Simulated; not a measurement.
# BP (F-43m): H_i (antibonding, by P), q = 0, part 2 of 2

Wanted: the geometry of H_i (antibonding, by P) at charge 0 in BP (F-43m), and the states that it brings. We take a cell of 54 host atoms with 1 H put in.

Plane-wave PAW DFT, r2SCAN; relaxation and single points of a defect supercell.

So far: The structure; Geometry, r2SCAN.

## (3) Single point

Level of this step: plane-wave PAW DFT, r2SCAN; single point of a neutral defect supercell on the structure relaxed with r2SCAN; PAW set soft_1.

This run also reports how far each state near the gap is spread, and the spin density at the nuclei.

File q0_M1.point/input.yaml:

```yaml
crystal:
  checkpoint: "../q0_M1.relax.run"
  host: checkpoint
basis:
  ecutwfc: 500
  xc_grid: 2
hamiltonian:
  xc: r2scan
  pseudopotentials: { kind: paw, paw: { folder: soft_1 } }
kpoints:
  mp_grid: { grid: [2, 2, 2], shift: [0.5, 0.5, 0.5] }
magnetization:
  spin_polarized: true
  initial_magnetization: 1
  spin_locking: { lock_magnetization: hard }
scf:
  occupations: { method: fixed }
  max_iter: 80
output:
  forces: true
  eigenvalues: true
  charged_corrections:
    epsilon: 9.31
    static_epsilon: 9.42
    defect_position: [0.189277, 0.522611, 0.522611]
  eigenstates: { localisation: true }
  populations: true
  efg: {}
checkpoint:
  read: "../q0_M1.relax.run"
  write: "../q0_M1.point.run"
  compress: false
  write_wavefunctions: false
  write_every: 100000
```

On the command line:

```
> dft run input.yaml --threads 4 --pin off --max-ram 7536MiB --backend cpu --events-out ev --progress --plain --runs-dir out
```

Numbers of over 12 decimals in the logs are rounded to 6 here.

Output:

```text
[...]
crystal.checkpoint: the structure is that of <dir>, a `relax` run, at its step 5: its result, under r2scan at a charge of 0 e; 55 atoms read, 0 with a starting moment; crystal.structure_sha256 for this input is
[...]
Crystal: 55 atoms, lattice volume = 658.912 Å³
Basis set: ecut = 500 eV, 16625 PW (Γ), exchange–correlation on 144×144×144 points (8 copies of the dense FFT grid, shifted against one another)
Bands: 164, of which v1, the nominal top of the filled ones, is band 109 counted from 1 (108 counted from 0)
Symmetry: 1 space group operations
[...]
k-points: 4 of 8 (time reversal used)
[...]
Stability of the state it starts from, as read at its close in the collinear treatment: not read, because the mixer in use, unlike msr1, does not test its closes by its own steps (another_mixer); its run was given moments
Starting moments: Σ|m| = 1 μB on 55 of 55 sites; this step starts from the density that it was given
[...]
SCF iter   1: F=—  HF=-24763.016969 eV  |F-HF|=—  |Δ(HF+E_count)|=         —  Δρ=6.23e-7 (↑6.15e-7 ↓6.23e-7)  dr2=5.94e-9  dr2_τ=5.60e-11  dr2_m=6.97e-12  M=1.000 μB ∫|m|=1.177 μB  β_m=1.20  ethr=8.67e-12  ⟨swp⟩=4.0  Hψ=3087  notcnv=0
[...]
SCF iter   2: F=-24763.016969 eV  HF=-24763.016969 eV  |F-HF|=4.23e-9  |Δ(HF+E_count)|=   3.37e-9  Δρ=4.76e-7 (↑4.71e-7 ↓4.76e-7)  dr2=3.47e-9  dr2_τ=3.13e-11  dr2_m=9.23e-13  M=1.000 μB ∫|m|=1.177 μB  ethr=2.74e-12  ⟨swp⟩=2.0  Hψ=2205  notcnv=0
SCF 1 converged in 2 iterations: F = -24763.016969 eV  dr2 = 3.47e-9
[...]
this state was not tested for a lower state beside it, because the mixer in use, unlike msr1, does not test its closes by its own steps (another_mixer; see scf.mixing.algorithm and scf.lower_state_search)
SCF converged after 2 iterations
Magnetization: 1.0000 μB (109.0000 up, 108.0000 down)
Absolute magnetization: 1.1797 μB (∫|ρ↑−ρ↓|, with the PAW one-centre terms)
[...]
Per-site moments (μB) at R_I (Å): [(0.000975425, 0.821673), (0.00148027, 0.820278), (0.00213475, 0.822724), [... 52 left out ...]
Free energy (F): -24763.016969 eV
[...]
Internal energy: -24763.016969 eV  (E = F + TS)
E sigma→0 (E₀):  -24763.016969 eV
Fermi energy:    8.431623 (↑ 8.410308, ↓ 8.431623) eV
[...]
--- Forces (eV/Å), atoms counted from 1 ---
  atom   1  B      0.00234985     0.00313914     0.00303829
  atom   2  P     -0.00157777    -0.00247633    -0.00264091
  [... 1 atom left out ...]
  atom   4  P     -0.00696962     0.00109094    -0.00746651
  [... 3 atoms left out ...]
  atom   8  P     -0.00645168    -0.00754763     0.00053672
  [... 1 atom left out ...]
  atom  10  P      0.00241470     0.00090856     0.00099624
  atom  11  B      0.00296773     0.00373856     0.00262759
  [... 5 atoms left out ...]
  atom  17  B     -0.00528724     0.00346796     0.00364309
  [... 9 atoms left out ...]
  atom  27  B      0.00165781     0.00380344     0.00390375
  [... 1 atom left out ...]
  atom  29  B      0.00275643    -0.00390803     0.00369504
  [... 3 atoms left out ...]
  atom  33  B      0.00275121     0.00394091    -0.00313585
  [... 12 atoms left out ...]
  atom  46  P      0.00116872    -0.00699607    -0.00721542
  [... 8 atoms left out ...]
  atom  55  H     -0.00109905    -0.00065598    -0.00091377
  max |Σ_I F_I| component: 1.43e-2 eV/Å
--- PAW observables at the nuclei: V_zz in 10²¹ V/m², potentials from the cell's mean, atoms counted from 1 ---
  [... 6 lines on atoms farther from the defect left out ...]
  atom   4  P  V_zz =    +0.472559   η = 0.4888   by run symmetry: allowed
            electrostatic potential = -1494.368638 V   contact ρ = 16084.933635 e/Å³   contact ρ_s (e/Å³): all electrons +0.372392, valence +0.378147
  [... 6 lines on atoms farther from the defect left out ...]
  atom   8  P  V_zz =    +0.473458   η = 0.4879   by run symmetry: allowed
[...]
atom  10  P  V_zz =    +1.224322   η = 0.0016   by run symmetry: allowed
[...]
atom  11  B  V_zz =    -0.076969   η = 0.0927   by run symmetry: allowed
[...]
atom  17  B  V_zz =    -0.160452   η = 0.1484   by run symmetry: allowed
[...]
atom  27  B  V_zz =    -0.076495   η = 0.0942   by run symmetry: allowed
[...]
atom  29  B  V_zz =    -0.159632   η = 0.1504   by run symmetry: allowed
[...]
atom  33  B  V_zz =    -0.159718   η = 0.1485   by run symmetry: allowed
[...]
atom  46  P  V_zz =    +0.475997   η = 0.4864   by run symmetry: allowed
[...]
atom  55  H  V_zz =    +0.125758   η = 0.0070   by run symmetry: allowed
[...]
--- Band table (eV; the first three rows and the last of 8) ---
[...]
[... further k-points left out ...]
--- Löwdin populations: 55 sites ---
  site symbol       q [e]    m [muB]
     0      B      3.5997     0.0023
     1      P      4.3346     0.0020
  [... 1 atom left out ...]
     3      P      4.3481    -0.0145
  [... 3 atoms left out ...]
     7      P      4.3481    -0.0145
  [... 1 atom left out ...]
     9      P      4.3532    -0.0264
    10      B      3.5942     0.0229
  [... 5 atoms left out ...]
    16      B      3.5907     0.0390
  [... 9 atoms left out ...]
    26      B      3.5942     0.0228
  [... 1 atom left out ...]
    28      B      3.5908     0.0388
  [... 3 atoms left out ...]
    32      B      3.5907     0.0388
  [... 12 atoms left out ...]
    45      P      4.3481    -0.0146
  [... 8 atoms left out ...]
    54      H      0.9698     0.5142
  spilling = 0.008075 (of n_electrons = 217.000000)
```

Run time: 59 s. Hardware: 4 threads of Arm Neoverse V1, shared host; peak memory 3.1 GiB.

From eigenstates.tsv, first k-point; energies on the run's zero. The participation number counts the atoms that a state is spread over, of 55; bands count from 0.

```csv
spin,band,energy (eV),occupation,participation,largest share on,share
down,102,7.140,1.00,47.9,B51,0.03
down,103,7.500,1.00,54.3,B31,0.02
down,104,7.501,1.00,54.3,B53,0.02
down,105,7.670,1.00,54.2,B35,0.02
down,106,8.431,1.00,54.1,B31,0.02
down,107,8.432,1.00,54.1,B53,0.02
down,108,9.103,0.00,9.7,H55,0.29
down,109,10.506,0.00,54.2,P38,0.02
down,110,10.507,0.00,54.2,P38,0.02
down,111,10.640,0.00,51.6,P38,0.03
down,112,10.829,0.00,52.0,B5,0.03
up,103,7.481,1.00,54.3,B31,0.02
up,104,7.481,1.00,54.3,B53,0.02
up,105,7.630,1.00,52.2,B35,0.04
up,106,7.827,1.00,11.9,H55,0.25
up,107,8.410,1.00,54.1,B31,0.02
up,108,8.410,1.00,54.1,B53,0.02
up,109,10.491,0.00,54.2,P38,0.02
up,110,10.491,0.00,54.2,P38,0.02
up,111,10.608,0.00,51.8,P38,0.03
up,112,10.813,0.00,52.0,P26,0.03
up,113,10.813,0.00,52.0,P14,0.03
```

Under r2SCAN at the first k-point of a 2×2×2 shifted mesh, the highest filled state is spin down, spread over 54 of 55 atoms, and the lowest empty one, 0.67 eV above it, is spin down, spread over 10 of 55 atoms.

Löwdin populations of the atoms near the centre, and their excess over far atoms of the same element, which can also hold differences between inequivalent host sites (the log counts sites from 0):

```csv
atom,distance from the centre (Å),electrons,excess
H55,0.42,0.970,-
P10,1.45,4.353,0.017
B29,2.06,3.591,-0.009
B33,2.07,3.591,-0.009
B17,2.08,3.591,-0.009
P4,2.22,4.348,0.012
P8,2.23,4.348,0.012
P46,2.23,4.348,0.012
```

The largest moments in the atoms' spheres: H55 0.38, B35 0.05, B53 0.03, B31 0.03, B23 0.03, B17 0.02 μB.

Isotropic hyperfine couplings from the contact spin densities (Fermi contact term with core polarisation, no dipolar part), the largest:

```csv
atom,isotope,distance from the centre (Å),contact spin density (e/Å³),A (MHz)
H55,1H,0.42,1.49,988.3
P10,31P,1.45,0.421,112.9
P46,31P,2.23,0.374,100.3
P8,31P,2.23,0.373,100.1
P4,31P,2.22,0.372,99.9
B35,11B,3.47,0.252,53.6
B17,11B,2.08,0.176,37.4
B33,11B,2.07,0.176,37.3
B29,11B,2.06,0.175,37.3
B53,11B,4.21,0.162,34.5
```

From the caveats of place-levels on the r2SCAN run of this state at a 2×2×2 shifted mesh, each cut to its opening words:

- charge 0 (1 μB): flagged: stability check not made

## (4) What came out

```yaml
charge: 0
total_moment: 1.00 μB, locked in the input
energy_gained_in_the_first_finished_relaxation_of_this_state_as_set_up: 1.40 eV, from the start as set up
largest_displacement_from_the_places_given_at_the_start: 0.43 Å
neighbours_of_h55: P 1.88, P 2.03, P 2.03, P 2.04, B 2.27, B 2.27, B 2.27 Å
highest_filled_state_at_the_first_k_point: spin down, spread over 54 of 55 atoms
lowest_empty_state_at_the_first_k_point: 0.67 eV above it, spin down, spread over 10 of 55 atoms
largest_moment_in_an_atom_s_sphere: 0.38 μB on H55
largest_contact_hyperfine_coupling: 988 MHz (1H, H55)
```

What this shows: At charge 0 the cell relaxes by 1.40 eV from its start (a figure that depends in part on that start) in its first finished relaxation; after the last one (r2SCAN) atoms stand up to 0.43 Å from the places given at the start; at the first k-point the highest filled state is spread over 54 of 55 atoms and the lowest empty one lies 0.67 eV above it. place-levels (r2SCAN) holds charge 0 at 1 μB, and puts (+1/0) at 1.09 eV (no change of the lowest state) and (0/−1) at 0.75 eV (no change of the lowest state) above the valence top, with a gap of 1.47 eV. The energy fell by 1.403 eV from the randomly displaced start; against the sites as typed, H55 ends farthest off, by 0.43 Å, once the mean shift is taken out. What this leaves open: r2SCAN makes the gap too small and tends to spread out bound carriers.

[Logs are printed without paths, hosts, clocks, repeated set-up lines and the standing remarks that a program may print on its own settings, such as how far it seeks lower states.]

[Hosts, paths, dates, database ids (printed as entryN), source tags and the programs' standing remarks are cut or masked in the printed files.]

[A defect's name tells the site on which it was built; relaxed atoms can leave that site.]

[For some hosts the program warned that the k-mesh of the response run may be too coarse for force constants and the static dielectric constant; such warnings are not shown here.]
